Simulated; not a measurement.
# Effective band structure of Sc2BC2 with N on a C site, part 2 of 3

How much of the parent's band structure survives the defect in Sc2BC2 with N on a C site?

DFT, PBE, plane-wave PAW, default files, scalar-relativistic.

So far: The host crystal; Relaxing the atoms.

## Step 4: Unfolding onto the small cell

The supercell folds the bands of 4 small cells together. Projecting each state on the small cell's wave vectors undoes that and gives the initial-state part of what angle-resolved photoemission maps, without matrix elements.

File input.yaml:

```yaml
crystal:
  lattice:
    - [3.3259, 3.3259, 0.0]
    - [1.66295, -4.98885, 5.33705]
    - [4.98885, -1.66295, -5.33705]
  atoms:
    - { symbol: Sc, position: [0.6523981688, 0.1523981688, 0.8476018312] }
    - { symbol: Sc, position: [0.1525050355, 0.4045890358, 0.0995789648] }
    - { symbol: Sc, position: [0.6525189951, 0.6525189951, 0.3474810049] }
    - { symbol: Sc, position: [0.1525050355, 0.9004210352, 0.5954109642] }
    - { symbol: Sc, position: [0.3482279665, 0.8482279665, 0.1517720335] }
    - { symbol: Sc, position: [0.8478686247, 0.0989465612, 0.4032093119] }
    - { symbol: Sc, position: [0.346386854, 0.346386854, 0.653613146] }
    - { symbol: Sc, position: [0.8478686247, 0.5967906881, 0.9010534388] }
    - { symbol: C, position: [0.8590485732, 0.3590485732, 0.6409514268] }
    - { symbol: C, position: [0.3595524409, 0.6082541882, 0.8891493065] }
    - { symbol: C, position: [0.8661137186, 0.8661137186, 0.1338862814] }
    - { symbol: C, position: [0.3595524409, 0.1108506935, 0.3917458118] }
    - { symbol: C, position: [0.1384522097, 0.6384522097, 0.3615477903] }
    - { symbol: C, position: [0.6389143348, 0.8907660175, 0.6129373479] }
    - { symbol: "N", position: [0.1378358451, 0.1378358451, 0.8621641549], spin: 0.3 }
    - { symbol: C, position: [0.6389143348, 0.3870626521, 0.1092339825] }
    - { symbol: B, position: [-0.0010960793, 0.4989039207, 0.5010960793] }
    - { symbol: B, position: [0.4991148415, 0.7503525385, 0.7521228554] }
    - { symbol: B, position: [0.0042031936, 0.0042031936, -0.0042031936] }
    - { symbol: B, position: [0.4991148415, 0.2478771446, 0.2496474615] }
magnetization:
  spin_polarized: true
kpoints:
  mp_grid: { grid: [8, 8, 8] }
scf:
  occupations: { method: fermi_dirac, width: 0.05 }
  n_extra_bands: 22
hamiltonian:
  xc: pbe
  pseudopotentials: { kind: paw }
output:
  forces: true
  stress: true
  dos:
    projected:
      site_lists:
        Sc: [0, 1, 2, 3, 4, 5, 6, 7]
        C: [8, 9, 10, 11, 12, 13, 15]
        "N": [14]
        B: [16, 17, 18, 19]
    de: 0.05
    e_range: [-30, 12]
    method: { smearing: { sigma: 0.1, scheme: gaussian } }
  eigenstates:
    kpoints:
      - [0.0, 0.0, 0.0]
      - [0.08333333, -0.04166667, 0.04166667]
      - [0.16666667, -0.08333333, 0.08333333]
      - [0.25, -0.125, 0.125]
      - [0.33333333, -0.16666667, 0.16666667]
      - [0.41666667, -0.20833333, 0.20833333]
      # [... 35 more points ...]
      - [0.39502575, -0.30248713, 0.09253862]
      - [0.451458, -0.274271, 0.177187]
    e_range: [-9.0, 4.0]
    unfold: { supercell_matrix: [[1, 1, 2], [-1, 1, -1], [-1, 1, 1]] }
```

Command:

```
$ dft run input.yaml --threads 2 --pin off --max-ram 6144MiB --backend cpu --events-out ev --progress --plain --runs-dir out
```

Numbers of over 12 decimals in the logs are rounded to 6 here.

The log of the run:

```text
[...]
Crystal: 20 atoms, lattice volume = 236.145 Å³
Basis set: ecut = 420 eV, 4613 PW (Γ), exchange–correlation on 64×108×108 points (8 copies of the dense FFT grid, shifted against one another)
Bands: 89, of which v1, the nominal top of the filled ones, is band 67 counted from 1 (66 counted from 0)
Symmetry: 4 space group operations
[...]
k-points: 95 of 512 (time reversal used)
[...]
Starting moments: Σ|m| = 0.3 μB on 1 of 20 sites
[...]
SCF iter   1: F=—  HF=-19873.194128 eV  |F-HF|=—  |Δ(HF+E_count)|=         —  Δρ=5.03e-2 (↑5.03e-2 ↓4.85e-2)  dr2=4.93e1  dr2_m=3.53e-2  M=0.010 μB ∫|m|=0.061 μB  β_m=0.30  ethr=3.10e-3  ⟨swp⟩=4.9  Hψ=63420  notcnv=0  defer=787
[...]
SCF iter  11: F=-19864.330426 eV  HF=-19864.330426 eV  |F-HF|=1.71e-8  |Δ(HF+E_count)|=   1.56e-9  Δρ=1.36e-6 (↑1.36e-6 ↓1.36e-6)  dr2=2.40e-8  dr2_m=1.26e-12  M=0.000 μB ∫|m|=0.000 μB  ethr=7.52e-11  ⟨swp⟩=11.5  Hψ=85666  notcnv=0
SCF 1 converged in 11 iterations: F = -19864.330426 eV  dr2 = 2.40e-8
[...]
NSCF: frozen V_eff on 43 k-points
SCF converged after 11 iterations
Magnetization: 0.0000 μB (66.5000 up, 66.5000 down)
Absolute magnetization: 0.0000 μB (∫|ρ↑−ρ↓|, with the PAW one-centre terms)
[...]
Per-site moments (μB) at R_I (Å): [(-3.1775708545205097e-7, 0.909895), (1.3786814060092356e-7, 0.911738), (3.130440507158434e-7, 0.940472), (1.378681405082549e-7, 0.911738), (-4.386537657579222e-7, 0.923657), (1.004427483754863e-7, 0.920044), (4.1793948863877025e-7, 0.918264), (1.0044274845517248e-7, 0.920044), (-6.236800256448802e-8, 0.615792), (-3.595717718988235e-8, 0.614581), (-8.818762121441715e-8, 0.608017), (- [...]
Free energy (F): -19864.330426 eV
[...]
Internal energy: -19864.273457 eV  (E = F + TS)
E sigma→0 (E₀):  -19864.301941 eV
Entropy (-TS):   -0.056969 eV (-2.848 meV/atom)
Fermi energy:    11.370648 eV
[...]
--- Forces (eV/Å), atoms counted from 1 ---
  atom   1  Sc     0.00000000     0.00000000    -0.00006838
  atom   2  Sc    -0.01761158     0.01761158    -0.00024566
  atom   3  Sc     0.00000000     0.00000000     0.00366396
  atom   4  Sc     0.01761158    -0.01761158    -0.00024566
  atom   5  Sc    -0.00000000     0.00000000    -0.00234805
  atom   6  Sc    -0.01187224     0.01187224     0.00256017
  atom   7  Sc    -0.00000000    -0.00000000     0.00717580
  atom   8  Sc     0.01187224    -0.01187224     0.00256017
  atom   9  C      0.00000000     0.00000000    -0.01196976
  atom  10  C      0.00781463    -0.00781463    -0.00099957
  atom  11  C      0.00000000     0.00000000     0.01663578
  atom  12  C     -0.00781463     0.00781463    -0.00099957
  atom  13  C     -0.00000000    -0.00000000     0.01488827
  atom  14  C      0.00324003    -0.00324003     0.00038710
  atom  15  N      0.00000000     0.00000000    -0.01966508
  atom  16  C     -0.00324003     0.00324003     0.00038710
  atom  17  B      0.00000000     0.00000000    -0.01424882
  atom  18  B     -0.00881176     0.00881176    -0.00281350
  atom  19  B     -0.00000000    -0.00000000     0.00825025
  atom  20  B      0.00881176    -0.00881176    -0.00281350
  max |Σ_I F_I| component: 9.11e-5 eV/Å
--- Stress (GPa, compression-positive) ---
       -0.393609      -0.078876       0.000000
       -0.078876      -0.393609       0.000000
        0.000000       0.000000      -1.750978
  P = ⅓ Tr σ = -0.8461 GPa (-8.461 kbar)
--- Band table (eV; the first three rows and the last of 190) ---
  k-point 0 ↑: bands = [... 63 lower, 10.8853, 10.9950, 11.0344, 11.1025, 11.2424, 11.6025, 12.3223, 12.3349, ... 18 higher]
  k-point 1 ↑: bands = [... 63 lower, 10.7205, 10.9461, 10.9581, 11.2617, 11.5273, 11.7026, 12.3039, 12.3217, ... 18 higher]
  k-point 2 ↑: bands = [... 63 lower, 10.5687, 10.8105, 11.0500, 11.6725, 11.8460, 11.9365, 12.1295, 12.2109, ... 18 higher]
  k-point 94 ↓: bands = [... 63 lower, 10.0794, 10.8529, 10.8913, 10.9824, 11.3849, 12.3436, 13.0913, 13.7220, ... 18 higher]
```

Elapsed: 10 min, on 2 threads of Arm Neoverse V1, shared host; peak memory 2.6 GiB; 20 min of CPU time.

This step gave:

* pressure: -0.8461 GPa
* zero of energy: Fermi level
* share of occupied states in no projected shell: 0.0037 of the occupied states in the window
* DOS at the Fermi level: 6.948 states/eV/cell

A(k,E), total, spin up over k along the path and E. Zero: Fermi level.

Values in eV⁻¹, 12 rows by 16 columns, each cell a mean:
```
1.91 2.40 1.71 0.87 0.79 0.44 0.86 1.85 2.99 2.09 1.87 1.56 1.93 2.13 1.50 1.97
1.30 1.98 1.36 0.84 0.74 0.77 0.85 0.99 0.94 2.21 1.43 1.77 1.64 1.28 1.15 1.21
1.29 0.68 0.58 1.01 0.97 0.36 0.67 0.30 0.17 0.69 1.29 1.56 2.12 1.93 1.18 0.24
1.98 0.85 0.79 0.35 0.39 1.49 1.11 0.60 0.67 0.84 1.98 2.27 2.03 1.79 0.92 0.53
1.21 0.67 0.29 0.84 0.99 0.33 0.29 0.46 0.42 0.73 1.15 0.85 0.79 0.98 1.03 0.61
1.28 1.32 1.23 1.21 1.17 1.27 1.02 0.90 0.93 1.12 1.29 1.38 1.37 1.16 1.15 1.09
1.18 1.78 1.40 1.15 1.17 1.19 1.48 1.63 1.73 1.63 1.19 0.79 0.45 0.65 0.83 1.34
0.32 0.71 1.30 1.46 1.56 1.55 1.22 1.07 0.95 0.84 0.34 0.50 0.66 0.63 1.05 1.07
0.45 0.59 1.10 1.29 1.21 1.21 1.24 0.90 0.90 0.66 0.45 0.51 0.82 1.00 1.17 1.07
0.44 0.44 0.36 0.27 0.22 0.23 0.46 0.88 0.82 0.50 0.44 0.42 0.34 0.30 0.34 0.72
0.23 0.18 0.13 0.10 0.08 0.09 0.11 0.15 0.16 0.18 0.22 0.19 0.13 0.12 0.12 0.16
0.03 0.03 0.03 0.03 0.03 0.03 0.03 0.04 0.04 0.03 0.03 0.03 0.03 0.03 0.03 0.04
```
Columns: k along the path (Å⁻¹) from 0 to 5.01 (not evenly spaced); rows upwards: E (eV) from -8.7 to 3.59.

A(k,E), total, spin dn over k along the path and E. Zero: Fermi level.

Values in eV⁻¹, 12 rows by 16 columns, each cell a mean:
```
1.91 2.40 1.71 0.87 0.79 0.44 0.86 1.85 2.99 2.09 1.87 1.56 1.93 2.13 1.50 1.97
1.30 1.98 1.36 0.84 0.74 0.77 0.85 0.99 0.94 2.21 1.43 1.77 1.64 1.28 1.15 1.21
1.29 0.68 0.58 1.01 0.97 0.36 0.67 0.30 0.17 0.69 1.29 1.56 2.12 1.93 1.18 0.24
1.98 0.85 0.79 0.35 0.39 1.49 1.11 0.60 0.67 0.84 1.98 2.27 2.03 1.79 0.92 0.53
1.21 0.67 0.29 0.84 0.99 0.33 0.29 0.46 0.42 0.73 1.15 0.85 0.79 0.98 1.03 0.61
1.28 1.32 1.23 1.21 1.17 1.27 1.02 0.90 0.93 1.12 1.29 1.38 1.37 1.16 1.15 1.09
1.18 1.78 1.40 1.15 1.17 1.19 1.48 1.63 1.73 1.63 1.19 0.79 0.45 0.65 0.83 1.34
0.32 0.71 1.30 1.46 1.56 1.55 1.22 1.07 0.95 0.84 0.34 0.50 0.66 0.63 1.05 1.07
0.45 0.59 1.10 1.29 1.21 1.21 1.24 0.90 0.90 0.66 0.45 0.51 0.82 1.00 1.17 1.07
0.44 0.44 0.36 0.27 0.22 0.23 0.46 0.88 0.82 0.50 0.44 0.42 0.34 0.30 0.34 0.72
0.23 0.18 0.13 0.10 0.08 0.09 0.11 0.15 0.16 0.18 0.22 0.19 0.13 0.12 0.12 0.16
0.03 0.03 0.03 0.03 0.03 0.03 0.03 0.04 0.04 0.03 0.03 0.03 0.03 0.03 0.03 0.04
```
Columns: k along the path (Å⁻¹) from 0 to 5.01 (not evenly spaced); rows upwards: E (eV) from -8.7 to 3.59.

Peaks of A(k,E) at the labelled points: for each region the eleven nearest the zero at most, each over 6 % of that point's highest, less those above the energy where the solved bands run out; weight and spread sum the levels within three half widths or 0.3 eV, so near peaks share levels. Peaks of the spectral function, the first 40 of 58 rows:

```tsv
point	weight on	E (eV)	A (1/eV)	weight near the peak	rms spread of levels (eV)
Γ	total	-6.66	1.73	1.022	0
Γ	total	-5.58	1.784	1.025	0.02
Γ	total	-4.92	0.705	0.351	0.23
Γ	total	-3.14	2.621	2.201	0.235
Γ	total	-2.18	5.028	3.29	0.167
Γ	total	-1.56	1.603	0.529	0.077
Γ	total	-0.26	7.895	7.639	0.238
Γ	total	0.18	4.982	7.106	0.227
Γ	total	0.96	3.911	2.055	0.01
Γ	total	2.62	8.404	6.02	0.101
Γ	total	3.64	3.741	2.36	0.142
X	total	-4.96	4.079	3.773	0.266
X	total	-4.38	4.103	4.835	0.335
X	total	-3.74	2.388	4.034	0.439
X	total	-3.24	3.179	2.848	0.301
X	total	-2.42	2.836	2.18	0.261
X	total	-1.52	3.658	3.716	0.209
X	total	-1.2	3.911	3.625	0.187
X	total	-0.08	0.567	0.145	0.067
X	total	1.04	3.488	1.961	0.016
X	total	1.68	3.545	2.005	0.039
X	total	3.22	3.363	2.301	0.168
P	total	-6.58	0.574	0.272	0
P	total	-4.94	3.45	4.633	0.313
P	total	-4.46	4.767	5.312	0.333
P	total	-4.08	3.41	4.342	0.324
P	total	-3.32	2.921	2.114	0.188
P	total	-2.62	2.375	3.703	0.26
P	total	-2.16	4.25	3.654	0.225
P	total	0.06	5.561	4.009	0.165
P	total	1.84	3.294	2.009	0.063
N	total	-6.1	3.215	2.354	0.205
N	total	-5.22	2.712	1.735	0.115
N	total	-4.16	1.898	1.685	0.268
N	total	-3.38	5.434	4.737	0.189
N	total	-2.14	2.745	2.261	0.242
N	total	-0.48	3.274	1.983	0.02
N	total	2.92	6.984	6.847	0.237
M	total	-6.56	1.07	0.596	0
M	total	-5.32	2.523	2.466	0.26
```

The DOS has structure finer than the step of the table below, so its rows give means over 1 eV, whole bins alone (the curve runs from -29.8 to 3.38 eV). Peaks (eV: height): total -27.4: 88.7, -10.6: 13.0, -3.3: 15.6; C 2p -4.2: 4.59, -3.3: 8.26, -2.9: 7.17, -2.0: 7.57; Sc 3d -2.0: 3.71, -0.3: 5.28; B 2p -10.6: 4.44, -4.2: 1.94, -3.3: 2.47, -0.4: 1.67; C 2s -11.7: 5.58, -10.6: 6.61, -5.0: 0.993.

* holds the states left over by the projection beside any projected weight of its own. The DOS by E, zero at the Fermi level; means over each step; 7 of 11 lines; values in states/eV/cell:

```tsv
E (eV)	total	C 2p	Sc 3d	B 2p	C 2s	N 2p	Sc 4s
-29	0	0	0	0	0	0	0
-28	29.6	0.286	0.0795	0.101	0.108	0.0391	0.0902
-27	18.4	0.130	0.0307	0.0309	0.0174	0.00245	0.0261
-26	0	0	0	0	0	0	0
-25	0	0	0	0	0	0	0
-24	0	0	0	0	0	0	0
-23	0	0	0	0	0	0	0
-22	0	0	0	0	0	0	0
-21	0	0	0	0	0	0	0
-20	0	0	0	0	0	0	0
-19	0	0	0	0	0	0	0
-18	0	0	0	0	0	0	0
-17	0	0	0	1.1e-5	0	0	7.1e-6
-16	2.00	0.0129	0.110	0.257	0.0119	0.0521	0.123
-15	0	0	0	0	0	0	0
-14	0	0	0	0	0	0	0
-13	0.500	0.0332	0.0140	0.0108	0.191	3.7e-4	0.139
-12	6.49	0.490	0.500	0.274	2.97	0.00975	0.603
-11	6.46	0.149	0.544	2.00	3.17	0.00966	0.269
-10	0.554	0.00951	0.0337	0.198	0.290	1.1e-4	0.00847
-9	0	0	0	0	0	0	0
-8	0	0	0	0	0	0	0
-7	1.76	0.132	0.206	0.0844	0.0612	0.900	0.0958
-6	3.56	0.967	0.468	0.686	0.124	0.762	0.341
-5	9.32	3.58	1.47	1.38	0.707	0.975	0.593
-4	9.81	4.55	1.61	1.84	0.372	0.702	0.409
-3	12.1	6.48	2.68	1.77	0.278	0.419	0.211
-2	8.64	5.21	2.45	0.419	0.0638	0.219	0.0707
-1	3.91	1.78	1.68	0.234	0.0155	0.0866	0.0119
0	6.90	0.995	4.41	1.03	0.0421	0.0678	0.107
1	5.88	0.661	4.22	0.574	0.0264	0.0700	0.153
2	9.21	0.739	7.33	0.363	0.0883	0.109	0.264
```

Simulated valence spectra by photon energy, shown to 13 eV, since a deeper line would dwarf them at some energies; the 100 % can be that line's tail at the edge; this run's widths, added to any smearing of the DOS itself: Gaussian 0.45 eV, Lorentzian 0.1 eV plus 0.08 an eV of depth. Table of intensity by binding energy, zero at the Fermi level; values in % of the maximum within 13 eV:

```tsv
binding energy (eV)	21.2 eV	100 eV	600 eV	1486.7 eV	9251.7 eV
-1.0	1.83	2.79	4.04	3.51	2.01
-0.5	3.70	6.11	5.74	4.28	2.36
0.0	28.3	54.7	29.2	13.5	5.45
0.5	47.2	83.3	42.3	18.4	6.21
1.0	34.2	46.2	23.8	11.8	5.01
1.5	51.1	58.8	28.9	14.5	7.14
2.0	80.7	87.8	41.8	20.9	12.0
2.5	82.7	84.4	42.3	23.8	18.5
3.0	97.3	97.9	51.5	31.0	26.7
3.5	95.6	94.4	54.0	36.1	35.6
4.0	76.3	75.7	48.5	36.5	42.1
4.5	68.6	71.5	52.2	42.6	51.8
5.0	65.1	72.9	57.6	48.7	59.3
5.5	49.2	55.7	45.6	39.8	51.0
6.0	30.8	35.6	30.2	26.9	34.6
6.5	22.2	29.7	28.1	25.2	27.8
7.0	12.3	17.7	19.6	17.9	17.5
7.5	5.18	8.28	12.7	12.1	10.3
8.0	3.23	6.16	11.9	11.5	9.18
8.5	2.62	6.06	13.0	12.8	10.1
9.0	2.65	7.25	15.9	15.7	12.8
9.5	3.56	10.7	22.5	22.3	19.1
10.0	6.85	20.3	39.6	39.3	35.7
10.5	13.5	40.1	74.2	73.7	69.7
11.0	12.8	49.8	91.5	91.2	88.6
11.5	-	53.5	98.6	98.5	97.4
12.0	-	48.3	91.5	92.3	94.6
12.5	-	30.4	61.8	63.3	66.6
```

Maxima picked by a test of local sharpness, so broad peaks and shoulders can be missing; peaks within 0.45 eV of a curve's cut are left out. Valence peaks, by row:

```tsv
photon energy (eV)	binding energy (eV)	height (% of the maximum within 13 eV)	main shell	its share (%)
21.2	10.7	14.87	B 2p	48.46
21.2	3.25	100	C 2p	64.5
21.2	2.15	83.13	C 2p	70.41
21.2	0.35	49.52	Sc 3d	51.99
100	27.6	154.8	Sc 3p	98.52
100	16.05	15.5	N 2s	63.99
100	11.65	54.03	C 2s	61.8
100	4.85	73.95	Sc 3d	37.77
100	3.2	100	Sc 3d	50.54
100	2.1	89.03	Sc 3d	58.14
100	0.35	91.61	Sc 3d	86.57
600	27.6	1471	Sc 3p	99.83
600	16.1	48.05	N 2s	57.21
600	11.65	100	C 2s	69.69
600	6.5	28.15	N 2s	19.1
600	4.95	57.91	C 2s	34.09
600	3.35	54.83	Sc 3d	42.55
600	2.1	42.6	Sc 3d	58.46
600	0.35	46.53	Sc 3d	82.02
1487	27.6	1482	Sc 3p	99.83
1487	16.1	50.65	N 2s	59.16
1487	11.65	100	C 2s	70.24
1487	6.5	25.22	N 2s	23.24
1487	5	48.83	C 2s	40.62
1487	0.35	20.07	Sc 3d	64.8
9252	27.6	659.6	Sc 3p	99.45
9252	16.05	44.84	N 2s	68.68
9252	11.7	100	C 2s	63.5
9252	5	59.43	Sc 4s	55.93
9252	0.25	6.944	Sc 4s	41.1
```

[end of part 2 of 3]

[Logs are printed without paths, hosts, clocks, repeated set-up lines and the standing remarks that a program may print on its own settings, such as how far it seeks lower states.]

[Hosts, paths, dates, database ids (printed as entryN), source tags and the programs' standing remarks are cut or masked in the printed files.]

[Maps of the electrostatic potential energy from the program leave out the sawtooth potential of an applied field or a dipole correction, so their vacuum need not be flat; work functions include it.]
